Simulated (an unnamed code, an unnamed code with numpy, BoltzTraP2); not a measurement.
# InP: |S| of holes against n = N_ionised, fitted and tested on a withheld row

The database entry behind the starting cell differs from later determinations by our own check (0.1 to 0.3 % short, probably kX units), so it need not match the best structure at ambient conditions.

System: InP, 1 In and 1 P in the cell, space group F-43m. Cell as run: a = 4.144, b = 4.144, c = 4.144 Å, angles 60.0, 60.0, 60.0°, 2 atoms. From the study “What limits the mobility in InP”.

Method: DFT LDA, scalar-relativistic, plane waves, PAW (unnamed code). Settings shared by all rows: cutoff 420 eV. The relaxation-time mobilities include in-scattering, computed again from the inputs after a first pass without it. The continuum model cannot tell whether a carrier traps itself on a few atoms, as holes do in many halides and oxides. Two models stand side by side: the polaron model dresses the carrier and counts polar modes alone, while the relaxation-time model keeps the bare mass and adds acoustic and impurity scattering, so their mobilities need not agree. Hellwarth's formula also reads low where kT is well under the phonon energy, by about 3kT/2ħω. These are closed-form models on parabolic, isotropic bands, good for trends.

Parabolic valleys; elastic rates added, polar scattering with in-scattering (Rode's ladder).

The table, with one value held back:

| n = N_ionised (cm⁻³) | \|S\| of holes (μV/K) |
| --- | --- |
| 1.000e15 | 1083 |
| 1.000e16 | 886 |
| 1.000e17 | 695 |
| 1.000e18 | 515 |
| 1.000e19 | ? |
| 1.000e20 | 157 |

Fit the rows given and predict the |S| of holes at n = N_ionised = 1.000e19 cm⁻³.

**Law.** For a non-degenerate semiconductor the Seebeck coefficient moves by (k/e) ln 10 = 198 μV/K for each decade of carriers, a straight line in log10 n. Only rows with |S| over 200 μV/K (a picked bound, near the onset of degeneracy) and past any maximum of |S| are used. In symbols, S = c0 + c1 log10 n, with |S| of holes in μV/K.

**Fit.** Least squares on 4 rows: the means are 16.5 for log10 n and 794.75 for the value; the sums about the means are Sxx = 5 and Sxy = -947.5. So c1 = Sxy/Sxx = -189.5 and c0 = 794.75 − c1 × 16.5 = 3921.5.

| n = N_ionised (cm⁻³) | log10 n | computed | fit | computed − fit |
| --- | --- | --- | --- | --- |
| 1.000e15 | 15 | 1083 | 1079.0 | 4.0 |
| 1.000e16 | 16 | 886 | 889.5 | -3.5 |
| 1.000e17 | 17 | 695 | 700.0 | -5.0 |
| 1.000e18 | 18 | 515 | 510.5 | 4.5 |

The slope is -190 μV/K a decade, 96 % of the non-degenerate 198.

**Prediction.** At n = N_ionised = 1.000e19 cm⁻³, log10 n = 19, so the law predicts 321.0 μV/K. The computed value is 338 μV/K, 17.0 above the prediction (5.3 % of it). The row lies beyond the fitted rows, so this is an extrapolation. The miss is 4 times the rms residual of the fit, 4.3.

Wall times in the study that this comes from, which may hold more runs than are used here (LDA, InP, 2 atoms), all on 4 threads of Intel Xeon Platinum 8259CL at 2.50GHz (Skylake/Cascade Lake), shared host:

| program | run | k-mesh | cutoff | dense mesh | runs | wall time |
| --- | --- | --- | --- | --- | --- | --- |
| unnamed code | SCF | 6×6×6 | 420 eV | – | 1 | 4.9 s |
| unnamed code | SCF | 10×10×10 | 420 eV | – | 1 | 9.7 s |
| unnamed code | SCF, dense-mesh levels and bands, from a saved state | 10×10×10 | 420 eV | 20×20×20 | 1 | 4.3 s |
| unnamed code | SCF and states at listed k-points, from a saved state | 10×10×10 | 420 eV | – | 1 | 2.9 s |
| BoltzTraP2 | BoltzTraP2 interpolation and integration | – | – | 20×20×20 | 1 | 12 s |
| unnamed code | SCF and states at listed k-points | 8×8×8 | 420 eV | – | 4 | 1.1 to 1.9 s each |
| unnamed code | SCF | 8×8×8 | 420 eV | – | 1 | 0.82 s |
| unnamed code | relaxation of atoms and states at listed k-points | 8×8×8 | 420 eV | – | 2 | 4 s each |
| unnamed code | DFPT phonons | 10×10×10 | 420 eV | – | 1 | 26 s |

[Hosts, paths, dates, database ids (printed as entryN), source tags and the programs' standing remarks are cut or masked in the printed files.]
